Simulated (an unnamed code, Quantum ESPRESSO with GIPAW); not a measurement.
# MgO: NMR parameters from first principles

Aim: the magnetic shielding tensor of every site in MgO and the field gradients at its nuclei.

Program: Quantum ESPRESSO with GIPAW 8.0dev (patched build). Level of theory: DFT, PBE, plane-wave PAW (pslibrary 1.0.0 recipes), scalar-relativistic, GIPAW; a patched development version of the program. Results are calculated unless marked as measured.

Most raw output is cut from this account.

## 1. The starting structure

Symmetry: P6_3mc, No. 186, hexagonal system. The conventional cell has a = 3.315 Å, b = 3.315 Å, c = 5.118 Å, α = 90.00°, β = 90.00°, γ = 120.00°. Nearest to Mg lie 4 O at 1.99 to 2.01 Å. Nearest to O lie 4 Mg at 1.99 to 2.01 Å. Farther neighbours and most contacts between anions are not listed.

The cell is a computed entry of the Materials Project; it need not be the form that is stable at ambient conditions.

This structure had its atoms and cell relaxed beforehand (DFT, PBE, plane-wave PAW, default files (PAW set soft_2), scalar-relativistic, the unnamed code), starting from the database entry, since shieldings follow bond lengths closely.

## 2. Ground state

The shielding is a linear response of the occupied states, which this run provides. It is converged far beyond what an energy needs, since the response uses the wavefunctions themselves. No empty states are asked for: the response is solved without them. The mesh has a spacing of 0.37 Å⁻¹ at most. The PAW files were made with ld1.x from the pslibrary 1.0.0 recipes, with GIPAW reconstruction switched on.

scf.in reads:

```
&control
  calculation = 'scf'
  prefix = 'x'
  outdir = './tmp/'
  pseudo_dir = './'
/
&system
  ibrav = 0
  nat = 4
  ntyp = 2
  ecutwfc = 65
  ecutrho = 390
  nbnd = 16
/
&electrons
  conv_thr = 1.0d-10
  mixing_beta = 0.7
  electron_maxstep = 100
/
ATOMIC_SPECIES
  Mg 24.305 Mg.pbe-spnl-kjpaw_psl.1.0.0-gipaw.UPF
  O 15.999 O.pbe-n-kjpaw_psl.1.0.0-gipaw.UPF
CELL_PARAMETERS angstrom
  3.31508722 0.00000000 0.00000000
  -1.65754361 2.87094975 -0.00000000
  0.00000000 0.00000000 5.11818686
ATOMIC_POSITIONS crystal
  Mg 0.66666667 0.33333333 0.50619735
  Mg 0.33333333 0.66666667 0.00619735
  O 0.66666667 0.33333333 0.89840265
  O 0.33333333 0.66666667 0.39840265
K_POINTS automatic
  6 6 4 0 0 0
```

The run is started by

```
$ mpirun -np 2 pw.x -nk 2 -in scf.in > scf.out
```

It converged in 31 cycles to an estimated accuracy of 6e-11 Ry, on 21 irreducible k-points.

## 3. Shieldings

The job finds the current that a weak uniform field induces (applied as a long wave, q_gipaw) and the field that this current makes at each nucleus. On atoms with p or d valence electrons much of the paramagnetic part arises close to the nucleus, where the PAW partial waves rebuild the true states. pawproj makes the reconstruction use the PAW data sets' own projectors.

nmr.in reads:

```
&inputgipaw
  job = 'nmr'
  prefix = 'x'
  tmp_dir = './tmp/'
  restart_mode = 'from_scratch'
  verbosity = 'low'
  q_gipaw = 0.01
  spline_ps = .true.
  conv_threshold = 1.0d-14
  use_nmr_macroscopic_shape = .false.
  pawproj(1) = .true.
  pawproj(2) = .true.
/
```

The run is started by

```
$ mpirun -np 2 gipaw.x -in nmr.in > nmr.out
```

The f-sum rule is met to 0.0047 of 24.3 (0.02 %). Converged shieldings require that this miss be small, but a small miss does not prove them. gipaw.x warns that with these symmetry operations the susceptibility and the shape term are unreliable; the other terms are not touched.

From the symmetric part of each tensor, with principal values σ11 ≤ σ22 ≤ σ33: σ_iso is their mean, the span is σ33 − σ11 and the skew 3(σ_iso − σ22)/span. (gipaw.x prints an anisotropy in another convention.)

| site | atom no. | atoms in cell | σ_iso (ppm) | span (ppm) | skew |
| --- | --- | --- | --- | --- | --- |
| Mg | 1 | 2 | 505.9 | 15.5 | -1.00 |
| O | 3 | 2 | 201.6 | 2.6 | 1.00 |

The macroscopic shape term is switched off. For a spherical sample the valence susceptibility of this run would add about 9 ppm to every site, a rough estimate, since the susceptibility converges slowly and lacks part of the PAW terms, above all in hexagonal and trigonal cells. Differences within the crystal don't depend on it, but shieldings of different compounds can't be compared to better than a few ppm without it.

An axis of order three or more runs through Mg and O, so two principal values coincide and the skew is ±1. In this run the largest span is that of Mg (site symmetry 3m), with principal values 495.6, 511.1 and 511.1 ppm.

How the isotropic values are made up (ppm). The core part is that of the free atom's core; bare is the current of the smooth valence states; the last two are what the PAW spheres add to the diamagnetic and the paramagnetic current:

| site | core | bare | reconstruction, dia | reconstruction, para |
| --- | --- | --- | --- | --- |
| Mg | 412.8 | 92.4 | 168.6 | -167.8 |
| O | 271.1 | 55.9 | 17.5 | -142.9 |

## 4. Field gradients

17O and 25Mg have a quadrupole moment, which couples to the field gradient and broadens the lines. The gradient is a property of the ground-state density and needs no response; it is taken from a second code that counts the whole PAW charge. C_Q = eQV_zz/h, with Q = -0.02558 barn for 17O, 0.1994 barn for 25Mg.

This step: DFT, PBE, plane-wave PAW, default files (PAW set soft_2), scalar-relativistic, field gradients (unnamed code), on the same atoms.

input.yaml reads:

```yaml
crystal:
  lattice:
    - [3.3150872206, 0.0, 0.0]
    - [-1.6575436103, 2.8709497488, 0.0]
    - [0.0, 0.0, 5.118186864]
  atoms:
    - { symbol: Mg, position: [0.6666666667, 0.3333333333, 0.5061973451] }
    - { symbol: Mg, position: [0.3333333333, 0.6666666667, 0.0061973451] }
    - { symbol: O, position: [0.6666666667, 0.3333333333, 0.8984026549] }
    - { symbol: O, position: [0.3333333333, 0.6666666667, 0.3984026549] }
kpoints:
  mp_grid: { grid: [6, 6, 4] }
scf:
  occupations: { method: fixed }
hamiltonian:
  xc: pbe
output:
  forces: false
  stress: false
  efg: { quadrupole_moments_barn: { Mg: 0.1994, O: -0.02558 } }
  write_density: true
  write_potential: true
  elf: true
  volumetric_format: npy
```

The run is started by

```
$ dft run input.yaml --threads 2 --pin off --max-ram 4096MiB --backend cpu --events-out ev --progress --plain --runs-dir out
```

The job ended after 2.2 s (2 threads; peak memory 0.29 GiB; 3.8 s of CPU time).

The same from gipaw.x, job efg, which warns that it leaves out the neighbours' augmentation charge. V_zz in 10²¹ V/m²:

| site | unnamed code | gipaw.x | η_Q, first | η_Q, second |
| --- | --- | --- | --- | --- |
| Mg | 0.543 | 0.568 | 0.00 | 0.00 |
| O | -0.138 | -0.220 | 0.00 | 0.00 |

Among gradients over 0.05 the ratio is farthest from one on O, by 59 %; the first column is used below.

Among nuclei of half-integer spin the second-order effect is largest for 25Mg on Mg (spin 5/2, C_Q 2.62 MHz): at 9.4 T it moves the centre of gravity of the MAS line by -68 ppm from δ_iso, and by a quarter of that at twice the field, by δ_Q = −(3/40)(C_Q/ν0)²(1 + η²/3)[I(I+1) − 3/4]/[I²(2I−1)²] × 10⁶ ppm with ν0 = 24.5 MHz.

## 5. Sites, surroundings and shifts

Covalently bonded atoms count as neighbours within 1.18 times the sum of their radii. Otherwise a cation's neighbours lie within 1.2 times its shortest bond (1.3 for large cations, each anion's radius taken off where they differ), and an anion's are the cations that count it.

| site | atom no. | atoms in cell | surroundings | bonds (Å) | σ_iso (ppm) | C_Q (MHz) | η_Q |
| --- | --- | --- | --- | --- | --- | --- | --- |
| Mg | 1 | 2 | MgO4 | 1.99 to 2.01 | 505.9 | 2.62 | 0.00 |
| O | 3 | 2 | bound to Mg4 | 1.99 to 2.01 | 201.6 | 0.09 | 0.00 |

Simulated spectrum: 25Mg fast MAS, 9.4 T (24.5 MHz), central transition to second order, lines broadened by 3 ppm; the axis counts ppm from the isotropic position of Mg, as −Δσ; rigid lattice, with dipolar and J couplings and satellite transitions left out.

offset (ppm), intensity and a bar:
```
     -6.6       0.00 
    -12.2       0.00 
    -17.9       0.01 
    -23.5       0.51 ###############
    -25.2       1.00 ##############################
    -28.7       0.60 ##################
    -34.4       0.40 ############
    -40.0       0.33 ##########
    -45.2       0.29 #########
    -50.9       0.27 ########
    -56.5       0.25 ########
    -61.8       0.25 #######
    -67.4       0.24 #######
    -73.1       0.24 #######
    -78.7       0.25 #######
    -83.9       0.26 ########
    -89.6       0.28 ########
    -95.2       0.32 #########
   -100.5       0.40 ############
   -105.7       0.75 #######################
   -106.1       0.75 ######################
   -111.8       0.06 ##
   -117.0       0.05 #
   -122.6       0.04 #
   -128.3       0.04 #
   -133.9       0.04 #
   -139.1       0.04 #
   -144.8       0.04 #
   -150.4       0.04 #
   -155.7       0.03 #
   -161.3       0.03 #
   -167.0       0.03 #
   -172.2       0.01 
   -177.8       0.00 
   -183.5       0.00 
   -188.7       0.00
```

Most prominent maxima (ppm: height): -25.2: 1.00, -105.7: 0.75.

## 6. Result

Each row names what was changed: the structure as given shows what the relaxation did; another functional shows how far the paramagnetic term hangs on the exchange-correlation form; another file of one element tests how much hangs on the way the file is built.

Changes of σ_iso (ppm) against the run above (PBE, cutoffs 65 and 390 Ry, mesh 6×6×4).

| run | f-sum miss | Mg | O |
| --- | --- | --- | --- |
| structure as given | 0.0039 | -2.6 | -0.7 |
| LDA | 0.0053 | -14.3 | -18.9 |
| revPBE | 0.0042 | +5.7 | +8.8 |
| BLYP | 0.0038 | -1.9 | +9.2 |
| file O.pbe-nl-kjpaw | 0.0043 | +0.0 | -0.0 |

The largest move is -18.9 ppm, on O, from LDA.

## 7. Outcome

```
17O shielding without shape term  : 201.6 ppm
17O size of C_Q                   : 0.09 MHz
25Mg shielding without shape term : 505.9 ppm
25Mg size of C_Q                  : 2.62 MHz
```

What this shows: 17O has one site (bound to Mg4), with isotropic shielding 201.6 ppm (shape term left out) and C_Q 0.09 MHz. A shift needs a reference, δ = σ_ref − σ, fixed on measured compounds; for 17O of this kind at this level too few were at hand, or they scattered too widely about a line, so none is given. A finer mesh and a higher cutoff were not carried through on these files. The largest change with the functional is 18.9 ppm in absolute shielding; part of that drops out once each functional has its own reference line. This build of gipaw.x prints that it is not audited and that its numbers are no references by themselves. It also reports spline_ps as false although the input sets it; why was not traced.

[Logs are printed without paths, hosts, clocks, repeated set-up lines and the standing remarks that a program may print on its own settings, such as how far it seeks lower states.]

[Hosts, paths, dates, database ids (printed as entryN), source tags and the programs' standing remarks are cut or masked in the printed files.]

[Where no reference line passes its bar on scatter, no shift is given, so a measured shift of this compound may stand uncompared.]
